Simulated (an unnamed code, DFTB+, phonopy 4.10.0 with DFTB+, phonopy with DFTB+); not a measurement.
## LiPb (Pm-3m): cheap methods against DFT phonons

What does a cheap method lose on the vibrations of LiPb (Pm-3m)?

Main program and level: unnamed code; DFT PBEsol, scalar-relativistic, plane waves, PAW (first level).

This is a report of a sequence of runs, with most program output left out.

The database entry behind the starting cell is an old determination (1941), so it need not match the best structure at ambient conditions.

**1. The structure**

Symmetry: Pm-3m, No. 221, cubic system. The conventional cell has a = 3.522 Å, b = 3.522 Å, c = 3.522 Å, α = 90.00°, β = 90.00°, γ = 90.00°. Li has 8 Pb at 3.05 Å nearest. Nearest to Pb lie 8 Li at 3.05 Å. Farther neighbours are not listed.

**2. A first look**

A cheap run with smearing and empty bands tells whether the crystal has a gap, which sets the smearing width and the k meshes later on.

Contents of input.yaml:

```yaml
crystal:
  lattice:
    - [3.522, 0.0, 0.0]
    - [0.0, 3.522, 0.0]
    - [0.0, 0.0, 3.522]
  atoms:
    - { symbol: Li, position: [0.5, 0.5, 0.5] }
    - { symbol: Pb, position: [0.0, 0.0, 0.0] }
kpoints:
  mp_grid: { grid: [6, 6, 6] }
hamiltonian:
  xc: pbesol
scf:
  occupations: { method: gaussian, width: 0.1 }
output:
  forces: true
  stress: true
  eigenvalues: true
```

Run with:

```sh
dft run input.yaml --threads 2 --pin off --max-ram 5120MiB --backend cpu --events-out ev --progress --plain --runs-dir out
```

Elapsed: 0.65 s, on 2 threads of Intel Xeon Platinum 8488C (Sapphire Rapids), shared host; peak memory 0.35 GiB; 1 s of CPU time.

Worked out from the results:

```yaml
pressure: -0.5714 GPa
volume_per_atom: 21.84 Å³
gap_on_the_k_mesh: 0 eV
```

No gap opens on this mesh, so smearing is kept; the start stands at -0.57 GPa.

**3. Relaxation**

Harmonic phonons need atoms free of forces, and the cell at zero pressure is wanted, so the reference level first brings cell and atoms to rest.

input.yaml, the sections that differ from step 2:

```yaml
kpoints:
  mp_grid: { grid: [10, 10, 10] }
relax:
  adjacent_minimum: "off"
  f_tol: 0.005
  max_steps: 80
  cell: { stress_tol: 0.05 }
# crystal, hamiltonian, scf, output: as in step 2
```

Wall time 4.9 s (2 threads); peak memory 0.4 GiB.

Relaxation path:

```csv
step,energy less that of the first step (eV),largest force component (eV/Å),pressure (GPa),volume (Å³)
1,0.0000,0.0000,-0.44,43.69
2,-0.0007,0.0000,0.14,42.99
3,-0.0008,0.0000,0.00,43.16
4*,-0.0007,0.0000,0.00,43.16
```

Relaxation steps marked * repeat the geometry before them on a plane-wave basis chosen anew for their cell, so energy and pressure can jump there.

Forces are held to the 48 operations that the run works with; a distortion that breaks them can't arise in this run.

```csv
"conventional cell, symmetrised",before,after,change
a (Å),3.522,3.508,-0.4 %
b (Å),3.522,3.508,-0.4 %
c (Å),3.522,3.508,-0.4 %
volume (Å³/atom),21.84,21.58,-1.2 %
```

Final coordinates:

```xyz
2
Lattice="3.5077 0.0000 0.0000 0.0000 3.5077 0.0000 0.0000 0.0000 3.5077" Properties=species:S:1:pos:R:3 pbc="T T T"
Li    1.7539    1.7539    1.7539
Pb    0.0000    0.0000    0.0000
```

Worked out from the results:

* pressure: -0.003414 GPa
* volume per atom: 21.58 Å³

**4. Tight relaxation**

Linear response wants forces and stress near zero, so the relaxation is tightened. Mesh or smearing change with it, which can move the cell a little.

Contents of input.yaml:

```yaml
crystal:
  lattice:
    - [3.5077246386, 0.0, 0.0]
    - [0.0, 3.5077246386, 0.0]
    - [0.0, 0.0, 3.5077246386]
  atoms:
    - { symbol: Li, position: [0.5, 0.5, 0.5] }
    - { symbol: Pb, position: [0.0, 0.0, 0.0] }
kpoints:
  mp_grid: { grid: [12, 12, 12] }
hamiltonian:
  xc: pbesol
scf:
  occupations: { method: methfessel_paxton, width: 0.15 }
output:
  forces: true
  stress: true
  eigenvalues: true
relax:
  adjacent_minimum: "off"
  f_tol: 0.001
  max_steps: 60
  cell: { stress_tol: 0.01 }
```

The job ended after 7.3 s (2 threads; peak memory 0.42 GiB).

Step by step:

```csv
step,energy less that of the first step (eV),largest force component (eV/Å),pressure (GPa),volume (Å³)
1,0.0000,0.0000,0.23,43.16
2,-0.0001,0.0000,-0.08,43.52
3,-0.0002,0.0000,0.00,43.43
4*,-0.0002,0.0000,0.00,43.43
```

Relaxation steps marked * repeat the geometry before them on a plane-wave basis chosen anew for their cell, so energy and pressure can jump there.

The run keeps the 48 symmetry operations that it works with, so distortions that break them were not tested.

```csv
"conventional cell, symmetrised",before,after,change
a (Å),3.508,3.515,+0.2 %
b (Å),3.508,3.515,+0.2 %
c (Å),3.508,3.515,+0.2 %
volume (Å³/atom),21.58,21.72,+0.6 %
```

Final coordinates:

```xyz
2
Lattice="3.5150 0.0000 0.0000 0.0000 3.5150 0.0000 0.0000 0.0000 3.5150" Properties=species:S:1:pos:R:3 pbc="T T T"
Li    1.7575    1.7575    1.7575
Pb    0.0000    0.0000    0.0000
```

Worked out from the results:

```
pressure        : -8.37e-4 GPa
volume per atom : 21.72 Å³
```

The pressure is down to 8.4e-4 GPa, small enough for phonons.

**5. Linear response in the unnamed code**

Linear response needs no supercell and no finite shift, so it serves as the reference.

Contents of input.yaml:

```yaml
crystal:
  lattice:
    - [3.5150464433, 0.0, 0.0]
    - [0.0, 3.5150464433, 0.0]
    - [0.0, 0.0, 3.5150464433]
  atoms:
    - { symbol: Li, position: [0.5, 0.5, 0.5] }
    - { symbol: Pb, position: [0.0, 0.0, 0.0] }
kpoints:
  mp_grid: { grid: [12, 12, 12] }
hamiltonian:
  xc: pbesol
scf:
  occupations: { method: methfessel_paxton, width: 0.15 }
output:
  eigenvalues: true
phonons:
  method: dfpt
  qmesh: [3, 3, 3]
  temperatures: { t_max: 1000, t_step: 50 }
  qpath:
    path:
      - [[0.0, 0.0, 0.0], [0.0, 0.5, 0.0], [0.5, 0.5, 0.0], [0.0, 0.0, 0.0], [0.5, 0.5, 0.5], [0.0, 0.5, 0.0]]
      - [[0.5, 0.5, 0.5], [0.5, 0.5, 0.0]]
    npoints: 12
```

The job ended after 2.7 min (2 threads; peak memory 1.5 GiB; 5.4 min of CPU time).

Worked out from the results:

```
sum-rule residual before enforcement                               : 1.03e-5 eV/Å²
lowest frequency on the path                                       : -10.34 cm⁻¹
share of modes beyond 3i cm⁻¹ on the dense interpolated mesh       : 0.002
highest optical zone-centre mode (no LO-TO term)                   : 256.5 cm⁻¹
lowest optical zone-centre mode                                    : 256.5 cm⁻¹
lowest mode on the q mesh (acoustic ones at the zone centre apart) : 31.17 cm⁻¹
```

Frequencies (cm⁻¹) at each irreducible wavevector; negative means imaginary. Frequencies by wavevector:

```csv
q (fractions),star,mode 1,mode 2,mode 3,mode 4,mode 5,mode 6
0 0 0,1,0,0,0,256.5,256.5,256.5
0 0 0.3333,6,42.51,42.51,60.6,240.6,240.6,260.6
0 0.3333 0.3333,12,31.17,50.36,63.18,250.5,250.9,264.1
0.3333 0.3333 0.3333,8,61.1,61.1,63.47,242.2,242.2,264.1
```

No LO-TO term; unit eigenvectors of the mass-weighted matrix. Modes at Γ, with each element's share of the kinetic energy:

```csv
mode,frequency (cm⁻¹),symmetry,Li %,Pb %
1,0.0,T1u,3,97
2,0.0,T1u,3,97
3,0.0,T1u,3,97
4,256.5,T1u,97,3
5,256.5,T1u,97,3
6,256.5,T1u,97,3
```

Displacements in mode 6 (256.5 cm⁻¹), the largest set to 1:
```
Li1  0.00  0.00  1.00
Pb2  0.00  0.00 -0.03
```

The lowest mode on the 3×3×3 mesh, acoustic ones at Γ apart, lies at 31 cm⁻¹. Between the solved points the interpolation dips to 10i cm⁻¹, which a larger supercell would have to confirm.

**6. Forces on displaced supercells, DFTB+ GFN1-xTB**

Moving one atom of a 3×3×3 supercell by 0.03 Å and reading all forces gives a row of force constants; symmetry keeps the number of cells small. Extended tight binding keeps a minimal basis and fitted matrix elements, to save cost against DFT; its parameters were fitted to molecules.

This step: GFN1-xTB tight binding, periodic (DFTB+ 25.1).

Contents of forces.py:

```python
import os
import numpy as np
from ase.io import read, write
from ase.units import Rydberg
from ase.calculators.dftb import Dftb
from glob import glob

def calculator(label):
    return Dftb(label=label, directory=label, kpts={'size': (4, 4, 4), 'gamma': True}, Hamiltonian_='xTB', Hamiltonian_Method='GFN1-xTB', Hamiltonian_SCCTolerance=1e-8, Hamiltonian_MaxSCCIterations=200, Hamiltonian_Filling='Fermi { Temperature [K] = 1160 }', Hamiltonian_Mixer='Broyden { MixingParameter = 0.1 }')

forces = []
for name in sorted(glob('POSCAR-*')):
    atoms = read(name, format='vasp')
    atoms.calc = calculator(name.replace('POSCAR', 'disp'))
    forces.append(atoms.get_forces())
    print(name, 'energy', round(atoms.get_potential_energy(), 6), 'eV  largest force', round(float(abs(forces[-1]).max()), 5), 'eV/A', flush=True)
np.save('forces.npy', np.array(forces))
```

Contents of POSCAR:

```
Li Pb
 1.0000000000000000
     3.5150464433102764    0.0000000000000000    0.0000000000000000
     0.0000000000000000    3.5150464433102764    0.0000000000000000
     0.0000000000000000    0.0000000000000000    3.5150464433102764
 Li  Pb 
   1   1
Direct
  0.5000000000000000  0.5000000000000000  0.5000000000000000
  0.0000000000000000 -0.0000000000000000  0.0000000000000000
```

Contents of displace.py:

```python
import phonopy
from phonopy.interface.calculator import read_crystal_structure, write_supercells_with_displacements
cell, info = read_crystal_structure('POSCAR', interface_mode='vasp')
ph = phonopy.Phonopy(cell, supercell_matrix=[3, 3, 3], primitive_matrix='P')
ph.generate_displacements(distance=0.03)
write_supercells_with_displacements('vasp', ph.supercell, ph.supercells_with_displacements)
ph.save('phonopy_disp.yaml')
print(len(ph.supercells_with_displacements), 'displaced supercells of', len(ph.supercell), 'atoms')
```

Run with:

```sh
python displace.py
OMP_NUM_THREADS=2 python forces.py
```

The largest force components lie between 0.057 and 0.084 eV/Å.

**7. From forces to phonons, DFTB+ GFN1-xTB**

Forces over shifts give the constants, symmetry fills in the rest, and the drift of the forces is removed so that the acoustic modes vanish at Γ. Only wavevectors that fit the supercell are exact.

Contents of phonons.py:

```python
import numpy as np
import phonopy

ph = phonopy.load('phonopy_disp.yaml', produce_fc=False, is_nac=False)
f = np.load('forces.npy')
ph.forces = f - f.mean(axis=1, keepdims=True)
ph.produce_force_constants()
ph.symmetrize_force_constants()
ph.run_mesh([3, 3, 3], is_gamma_center=True)
m = ph.get_mesh_dict()
for q, w, x in zip(m['qpoints'], m['weights'], m['frequencies']):
    print('q', np.round(q, 4), 'weight', w, 'THz', np.round(x, 3))
ph.run_mesh([15, 15, 15], is_gamma_center=True)
ph.run_thermal_properties(temperatures=[100, 300], cutoff_frequency=0.05)
for t, F, S, C in zip(*ph.thermal_properties.thermal_properties):
    print(f'T {t:.0f} K  F {F:.3f} kJ/mol  S {S:.3f} J/K/mol  Cv {C:.3f} J/K/mol')
```

Run with:

```sh
python phonons.py
```

Worked out from the results:

```
share of modes beyond 3i cm⁻¹ on the dense interpolated mesh       : 0.0479
lowest frequency on the path                                       : -34.24 cm⁻¹
highest optical zone-centre mode (no LO-TO term)                   : 265.5 cm⁻¹
lowest optical zone-centre mode                                    : 265.5 cm⁻¹
lowest mode on the q mesh (acoustic ones at the zone centre apart) : -27 cm⁻¹
```

No LO-TO term; unit eigenvectors of the mass-weighted matrix. Modes at Γ, with each element's share of the kinetic energy:

```csv
mode,frequency (cm⁻¹),symmetry,Li %,Pb %
1,0.0,T1u,3,97
2,0.0,T1u,3,97
3,0.0,T1u,3,97
4,265.5,T1u,97,3
5,265.5,T1u,97,3
6,265.5,T1u,97,3
```

Frequencies (cm⁻¹) at each irreducible wavevector; negative means imaginary. Frequencies by wavevector:

```csv
q (fractions),star,mode 1,mode 2,mode 3,mode 4,mode 5,mode 6
0 0 0,1,0,0,0,265.5,265.5,265.5
0.3333 0 0,6,43.47,43.47,54.24,252.6,252.6,306.5
0.3333 0.3333 0,12,-27,51.91,57.22,248.9,293.1,295.2
0.3333 0.3333 0.3333,8,46,57.83,57.83,266.7,266.7,290.1
```

Phonopy, no LO-TO term. Phonon branches along the path, in cm⁻¹:

```csv
point,branch 1,branch 2,branch 3,branch 4,branch 5,branch 6
Γ,0,0,0,266,266,266
halfway,34,34,45,257,257,293
X,53,53,62,248,248,319
halfway,40,41,54,248,277,311
M,15,15,56,247,302,302
halfway,-34,44,66,253,284,286
Γ,0,0,0,266,266,266
halfway,36,36,57,269,269,290
R,76,76,76,263,263,263
halfway,34,44,68,252,281,298
X,53,53,62,248,248,319
jump to R,76,76,76,263,263,263
halfway,50,50,66,255,284,284
M,15,15,56,247,302,302
```

The phonon density of states has structure finer than the step of the table below, so its rows give means over 10 cm⁻¹, whole bins alone (the curve runs from -44.5 to 338 cm⁻¹). Peaks (cm⁻¹: height): Li 251.7: 0.0763, 278.1: 0.0456; Pb -22.8: 0.0161, 59.1: 0.0793.

Phonopy on the run's constants, 17x17x17 mesh, Gaussian sigma 2.7 cm-1. Phonon density of states against wavenumber; means over each step; values in 1/cm⁻¹/cell:

```csv
wavenumber (cm⁻¹),Li,Pb
-30,3.0e-4,0.00770
-20,4.4e-4,0.0118
-10,2.6e-4,0.00693
0,1.2e-4,0.00331
10,2.9e-4,0.00802
20,6.3e-4,0.0178
30,9.7e-4,0.0310
40,0.00117,0.0453
50,0.00101,0.0647
60,4.9e-4,0.0715
70,8.9e-5,0.0241
80,2.5e-6,0.00153
90,0,5.0e-7
100,0,0
110,0,0
120,0,0
130,0,0
140,0,0
150,0,0
160,0,0
170,0,0
180,0,0
190,0,0
200,0,0
210,0,0
220,0,0
230,1.0e-7,0
240,0.00470,7.8e-6
250,0.0613,3.2e-4
260,0.0472,7.4e-4
270,0.0355,9.0e-4
280,0.0424,0.00126
290,0.0421,0.00119
300,0.0386,0.00104
310,0.0188,3.1e-4
320,0.00380,2.4e-5
330,1.7e-5,0
```

The thermal lines of the log leave the imaginary modes out and are not taken as results.

The top of the spectrum, reached at another wavevector, goes from 265 cm⁻¹ in the first level to 319 cm⁻¹ in the same cell, which was relaxed with PBEsol and not with GFN1-xTB. An imaginary mode of 27i cm⁻¹ appears.

**8. Side by side: unnamed-code PBEsol and DFTB+ GFN1-xTB**

Modes are matched by rank at each shared wavevector, so modes of unlike symmetry can be paired where their order differs.

Worked out from the results:

| Property | Result |
| --- | --- |
| root-mean-square difference | 22.9 cm⁻¹ |
| largest difference | 58.17 cm⁻¹ |
| root-mean-square difference on the path | 21.7 cm⁻¹ |
| largest difference on the path | 58.2 cm⁻¹ |

The 12 of 21 modes that differ most. Frequencies side by side:

```csv
q (reciprocal lattice),mode,unnamed-code PBEsol (cm⁻¹),DFTB+ GFN1-xTB (cm⁻¹)
0 0 0,4,256.5,265.5
0 0 0,5,256.5,265.5
0 0 0.3333,4,240.6,252.6
0 0 0.3333,5,240.6,252.6
0 0 0.3333,6,260.6,306.5
0 0.3333 0.3333,1,31.17,-27
0 0.3333 0.3333,5,250.9,293.1
0 0.3333 0.3333,6,264.1,295.2
0.3333 0.3333 0.3333,1,61.1,46
0.3333 0.3333 0.3333,4,242.2,266.7
0.3333 0.3333 0.3333,5,242.2,266.7
0.3333 0.3333 0.3333,6,264.1,290.1
```

Lines: unnamed-code PBEsol. The phonon branches at the labelled points (cm⁻¹):

```csv
point,branch 1,branch 2,branch 3,branch 4,branch 5,branch 6
Γ,0,0,0,256,256,256
halfway,34,34,49,246,246,259
X,50,50,71,235,235,262
halfway,47,52,57,248,250,262
M,44,44,54,260,264,264
halfway,16,44,67,245,247,263
Γ,0,0,0,256,256,256
halfway,42,42,66,249,249,259
R,81,81,81,236,236,236
halfway,51,60,63,232,257,265
X,50,50,71,235,235,262
R,81,81,81,236,236,236
halfway,61,61,69,248,251,251
M,44,44,54,260,264,264
```

The same for DFTB+ GFN1-xTB:

```csv
point,branch 1,branch 2,branch 3,branch 4,branch 5,branch 6
Γ,0,0,0,266,266,266
X,53,53,62,248,248,319
M,15,15,56,247,302,302
Γ,0,0,0,266,266,266
R,76,76,76,263,263,263
X,53,53,62,248,248,319
R,76,76,76,263,263,263
M,15,15,56,247,302,302
```

Differences on the mesh leave out the acoustic modes at Γ and count each listed wavevector once.

The largest difference on the solved modes is 58.2 cm⁻¹, 22 % of the first level's highest frequency, between 31 and 27i cm⁻¹ as paired by rank.

**9. The level's own cell, DFTB+ GFN1-xTB**

A level has its own equilibrium cell, which is sought here; levels that aren't relaxed below take the first one's cell. 

Contents of relax.py:

```python
import os
import numpy as np
from ase.io import read, write
from ase.units import Rydberg
from ase.calculators.dftb import Dftb
from ase.constraints import FixSymmetry
from ase.optimize import BFGS
from ase.filters import FrechetCellFilter

def calculator(label):
    return Dftb(label=label, directory=label, kpts={'size': (12, 12, 12), 'gamma': True}, Hamiltonian_='xTB', Hamiltonian_Method='GFN1-xTB', Hamiltonian_SCCTolerance=1e-8, Hamiltonian_MaxSCCIterations=200, Hamiltonian_Filling='Fermi { Temperature [K] = 1160 }', Hamiltonian_Mixer='Broyden { MixingParameter = 0.1 }')

atoms = read('POSCAR')
atoms.set_constraint(FixSymmetry(atoms))
atoms.calc = calculator('relax')
opt = BFGS(FrechetCellFilter(atoms), trajectory='relax.traj')
if not opt.run(fmax=0.002, steps=60):
    raise RuntimeError('relaxation not converged')
print('cell', atoms.cell.cellpar().round(4), 'volume per atom', round(atoms.get_volume() / len(atoms), 4))
atoms.set_constraint()
if not os.environ.get('OMPI_COMM_WORLD_RANK', '0').strip('0'):
    write('POSCAR_relaxed', atoms, format='vasp', direct=True, parallel=False)
```

POSCAR is that of step 6.

Run with:

```sh
OMP_NUM_THREADS=2 python relax.py
```

Step by step:

```csv
step,energy less that of the first step (eV),volume (Å³)
1,0.0000,43.43
2,-0.0302,44.36
3,-0.0890,52.00
4,-0.0909,51.75
5,-0.0915,51.66
```

```csv
"conventional cell, symmetrised",before,after,change
a (Å),3.515,3.724,+6.0 %
b (Å),3.515,3.724,+6.0 %
c (Å),3.515,3.724,+6.0 %
volume (Å³/atom),21.72,25.83,+19.0 %
```

The relaxed structure:

```xyz
2
Lattice="3.7244 0.0000 0.0000 0.0000 3.7244 0.0000 0.0000 0.0000 3.7244" Properties=species:S:1:pos:R:3 pbc="T T T"
Li    1.8622    1.8622    1.8622
Pb    0.0000    0.0000    0.0000
```

Worked out from the results:

```
volume per atom : 25.83 Å³
```

Its volume is 19.0 % above that of the first level.

**10. Forces on displaced supercells, DFTB+ GFN1-xTB (own cell)**

forces.py is that of step 6.

Contents of POSCAR:

```
Li Pb
 1.0000000000000000
     3.7243919999999990    0.0000000000000000    0.0000000000000000
     0.0000000000000000    3.7243919999999990    0.0000000000000000
     0.0000000000000000    0.0000000000000000    3.7243919999999990
 Li  Pb 
   1   1
Direct
  0.5000000000000000  0.5000000000000000  0.5000000000000000
  0.0000000000000000  0.0000000000000000  0.0000000000000000
```

displace.py is that of step 6.

Run with:

```sh
python displace.py
OMP_NUM_THREADS=2 python forces.py
```

The largest force components lie between 0.015 and 0.018 eV/Å.

**11. From forces to phonons, DFTB+ GFN1-xTB (own cell)**

phonons.py is that of step 7.

Run with:

```sh
python phonons.py
```

Worked out from the results:

| Quantity | Value |
| --- | --- |
| share of modes beyond 3i cm⁻¹ on the dense interpolated mesh | 0.2526 |
| lowest frequency on the path | -44.05 cm⁻¹ |
| highest optical zone-centre mode (no LO-TO term) | 167.2 cm⁻¹ |
| lowest optical zone-centre mode | 167.2 cm⁻¹ |
| lowest mode on the q mesh (acoustic ones at the zone centre apart) | -43.62 cm⁻¹ |

No LO-TO term; unit eigenvectors of the mass-weighted matrix. The modes at Γ (shares of kinetic energy by element, %):

```csv
mode,frequency (cm⁻¹),symmetry,Li %,Pb %
1,0.0,T1u,3,97
2,0.0,T1u,3,97
3,0.0,T1u,3,97
4,167.2,T1u,97,3
5,167.2,T1u,97,3
6,167.2,T1u,97,3
```

Frequencies (cm⁻¹) at each irreducible wavevector; negative means imaginary. Frequencies by wavevector:

```csv
q (fractions),star,mode 1,mode 2,mode 3,mode 4,mode 5,mode 6
0 0 0,1,0,0,0,167.2,167.2,167.2
0.3333 0 0,6,-12.72,23.88,23.88,132.3,132.3,185.3
0.3333 0.3333 0,12,-43.62,-9.69,32.91,108.1,170,182.7
0.3333 0.3333 0.3333,8,-16.31,-9.74,-9.74,157.8,157.8,169.6
```

Phonopy, no LO-TO term. Phonon branches along the path, in cm⁻¹:

```csv
point,branch 1,branch 2,branch 3,branch 4,branch 5,branch 6
Γ,0,0,0,167,167,167
halfway,-9,16,16,145,145,179
X,-16,35,35,116,116,191
halfway,-38,-19,38,104,158,190
M,-44,-44,41,90,188,188
halfway,-40,23,32,128,159,178
Γ,0,0,0,167,167,167
halfway,-28,-28,28,158,158,158
R,35,35,35,163,163,163
halfway,-38,-10,29,134,157,184
X,-16,35,35,116,116,191
jump to R,35,35,35,163,163,163
halfway,-28,-28,38,132,177,177
M,-44,-44,41,90,188,188
```

[end of part 1 of 2]

[Host names and launcher messages were left out of these logs when they were recorded.]

[Logs are printed without paths, hosts, clocks, repeated set-up lines and the standing remarks that a program may print on its own settings, such as how far it seeks lower states.]

[Hosts, paths, dates, database ids (printed as entryN), source tags and the programs' standing remarks are cut or masked in the printed files.]
